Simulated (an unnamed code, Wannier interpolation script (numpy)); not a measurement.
# Strain and the Hall conductivities of ZnAg, part 2 of 2

How sensitive is the Hall response of ZnAg to the lattice?

unnamed code; PBE, plane waves, spinors with spin–orbit coupling; Wannier interpolation.

So far. Step 5 (SCF on spinors, the unnamed code): The run, held to time reversal, converged; its Fermi energy lies at 14.03 eV on this program's zero. Step 8 (Self-consistent run, the unnamed code): The run, held to time reversal, converged; its Fermi energy lies at 14.59 eV on this program's zero.

**9. Wannier functions**

Level of this step: PBE plane-wave DFT on spinors with spin-orbit coupling, PAW potentials; Wannier functions (unnamed code).

The Wannier step is made anew for this run.

Trial orbitals: Zn 4s, Zn 4p, Zn 3d, Ag 5s, Ag 5p and Ag 4d (36 spinor functions). The windows are counted from the Fermi energy of the run before: outer to 38.9 eV above it, frozen to 3.0 eV.

input.yaml

```yaml
crystal:
  lattice:
    - [3.18724956, 0.0, 0.0]
    - [0.0, 3.18724956, 0.0]
    - [0.0, 0.0, 3.18724956]
  atoms:
    - { symbol: Zn, position: [0.5, 0.5, 0.5] }
    - { symbol: Ag, position: [0.0, 0.0, 0.0] }
kpoints:
  mp_grid: { grid: [7, 7, 7] }
scf:
  occupations: { method: fermi_dirac, width: 0.05 }
  n_extra_bands: 15
  max_iter: 120
hamiltonian:
  xc: pbe
magnetization:
  noncollinear: true
  spin_orbit: true
checkpoint:
  read: ck
output:
  wannier:
    kmesh: [4, 4, 4]
    projections:
      - { species: Zn, l: s, shell: 4 }
      - { species: Zn, l: p, shell: 4 }
      - { species: Zn, l: d, shell: 3 }
      - { species: Ag, l: s, shell: 5 }
      - { species: Ag, l: p, shell: 5 }
      - { species: Ag, l: d, shell: 4 }
    seedname: w
    disentanglement: { window: [5.09, 53.46], frozen_window: [5.09, 17.59] }
```

Command:

```
$ dft run input.yaml --threads 4 --pin off --max-ram 9216MiB --backend cpu --events-out ev --progress --plain --runs-dir out
```

Numbers of over 12 decimals in the logs are rounded to 6 here.

The program printed:

```text
[...]
Crystal: 2 atoms, lattice volume = 32.378 Å³
Basis set: ecut = 420 eV, 619 PW (Γ)
Bands: 46, of which v1, the nominal top of the filled ones, is band 31 counted from 1 (30 counted from 0)
Symmetry: 48 space group operations + 48 with time reversal
[...]
k-points: 20 of 343
Projection manifold: j_resolved (fully-relativistic pseudo-atomic orbitals)
[...]
k-point 0: bands = [... 27 lower, 10.1346, 10.4415, 10.4415, 19.4556, 19.4556, 19.8760, 19.8760, 19.8760, ... 11 higher]
  k-point 1: bands = [... 27 lower, 10.0584, 10.3415, 10.3415, 17.5811, 17.5811, 20.1382, 20.1382, 20.4148, ... 11 higher]
  k-point 2: bands = [... 27 lower, 9.8134, 10.2170, 10.2170, 14.5429, 14.5429, 21.5956, 21.5956, 21.8831, ... 11 higher]
  k-point 19: bands = [... 27 lower, 10.5088, 15.3699, 15.3699, 16.7970, 16.7970, 17.7138, 17.7138, 17.8428, ... 11 higher]
[key lines of the parts left out:]
SCF converged after 3 iterations
Magnetization: |M| = 0.0000 μB,  M = (+0.0000, +0.0000, +0.0000) μB
Free energy (F): -10912.118007 eV
Fermi energy:    14.588139 eV
```

The job ended after 5.6 s (4 threads of Intel Xeon 6975P-C (Granite Rapids), shared host; peak memory 0.69 GiB).

The run warns that some states missed the solver's threshold; the test on the path below shows whether that reached the model.

The run wrote the overlaps, projections and energies for the next step.

**10. Interpolation on dense meshes**

The script again builds its own model from the overlaps and sums it.

berry.in

```
seed = w
model = projections
fermi_energy = 14.58815
temperature = 100
threads = 4
electrons = 23
meshes = 24 24 24  52 52 52  80 80 80
reduce_mesh = true
outer_window = 5.09 51.99
frozen_window = 5.09 17.59
subspace_iterations = 15
spread_steps = 150
start = atomic
l_leaves_out = 2 5  # p shells of the metals
broadening = 0.05
bands_file = bands.tsv
path = 0 0 0  0 0.5 0  0.5 0.5 0  0 0 0  0.5 0.5 0.5  0 0.5 0
check_window = 1.5
```

Command:

```
$ python berry.py berry.in
```

The program printed:

```text
Wannier interpolation of Berry-phase quantities

 bands 86, functions 36, k-points 64 (4 4 4), neighbours 6
 states in the outer window: 64 to 74; frozen: 22 to 28
 subspace: Omega_I = 22.0554 A^2 after 15 iterations; least singular value of the projections 1.04e-01; spread descent 28 steps; share on the trial orbitals 0.9924
 total spread 35.7666 A^2
   n      centre (A)                     spread (A^2)
   1    1.5936    1.5936    1.5936     1.4429
   2    1.5936    1.5936    1.5936     1.4429
   3    1.5936    1.5936    1.5936     1.5481
   4    1.5936    1.5936    1.5936     1.5481
   5    1.5936    1.5936    1.5936     1.5482
   6    1.5936    1.5936    1.5936     1.5482
[...]
sums are averaged over 96 operations of the point group (48 with time reversal)
 Fermi level of the model for 23 electrons at 100 K: 14.3762 eV (-212 meV from the typed one)

 bands on the path within 1.5 eV of the Fermi level: miss against the run's own, r.m.s. 103.9 meV, largest 268 meV (122 levels)
 model ready after 5 s

 anomalous Hall conductivity at the Fermi level (S/cm)
   mesh            T = 0: yz          zx          xy    |  T: yz          zx          xy       seconds   points summed
   24   24   24          0.0         0.0         0.0  |         0.0         0.0         0.0       7.6     13824
   52   52   52          0.0         0.0         0.0  |         0.0         0.0         0.0       3.1      5376
   80   80   80          0.0         0.0         0.0  |         0.0         0.0         0.0      10.0     18304
 mesh 24 24 24: spin Hall z:xy x:yz y:zx     -24.7     -24.7     -24.7; orbital      82.6      82.6      82.6; Nernst   0.000   0.000   0.000
 mesh 52 52 52: spin Hall z:xy x:yz y:zx     -14.9     -14.9     -14.9; orbital     127.2     127.2     127.2; Nernst   0.000   0.000   0.000
 mesh 80 80 80: spin Hall z:xy x:yz y:zx      -5.7      -5.7      -5.7; orbital     147.3     147.3     147.3; Nernst   0.000   0.000   0.000
 largest part removed by the averaging on the shifted mesh 24 24 24 (noise of model and mesh): ahc 0, shc 10, ohc 133

 at the Fermi level, T = 100 K: states below 23.000, density of states 0.519 /eV a cell
[...]
plasma energies xx yy zz (eV):    8.983    8.983    8.983
[...]
spin Hall conductivity ((hbar/e) S/cm); rows current, columns field
   x         0.0        0.0        0.0
             0.0        0.0       -5.7
             0.0        5.7        0.0
   y         0.0        0.0        5.7
             0.0        0.0        0.0
            -5.7        0.0        0.0
   z         0.0       -5.7        0.0
             5.7        0.0        0.0
             0.0        0.0        0.0
 orbital (atom-centred) Hall conductivity ((hbar/e) S/cm); rows current, columns field
   x         0.0        0.0        0.0
             0.0        0.0      147.3
             0.0     -147.3        0.0
   y         0.0        0.0     -147.3
             0.0        0.0        0.0
           147.3        0.0        0.0
   z         0.0      147.3        0.0
          -147.3        0.0        0.0
             0.0        0.0        0.0
[...]
done after 26 s
```

Elapsed: 26 s, on 4 threads; peak memory 0.32 GiB; 91 s of CPU time.

The model misses the run's bands near the Fermi energy by more than 50 meV r.m.s. or 400 meV, so its sums are not taken as properties.

Read from the output:

| Quantity | Value |
| --- | --- |
| least singular value of the projections | 0.1044 |
| miss along the path near the Fermi energy, r.m.s. | 0.1039 eV |
| miss along the path near the Fermi energy, largest | 0.2676 eV |

**11. Outcome**

- comparison: none obtained

Fewer than two runs gave values that stand (unstrained: the model missed its limits, volume strain +0.060: the model missed its limits and volume strain +0.030: the model missed its limits), so the series gives no comparison.

[Logs and program files are shortened in this print: banners, set-up blocks, solver, clock and traceback lines can be left out without a mark of their own.]

[Logs are printed without paths, hosts, clocks, repeated set-up lines and the standing remarks that a program may print on its own settings, such as how far it seeks lower states.]

[Hosts, paths, dates, database ids (printed as entryN), source tags and the programs' standing remarks are cut or masked in the printed files.]

[Where a cell is said to come from a database of computed structures, the database is the Materials Project.]

[Lattice constants of own cells that a recipe calls measured were typed without a cited source.]
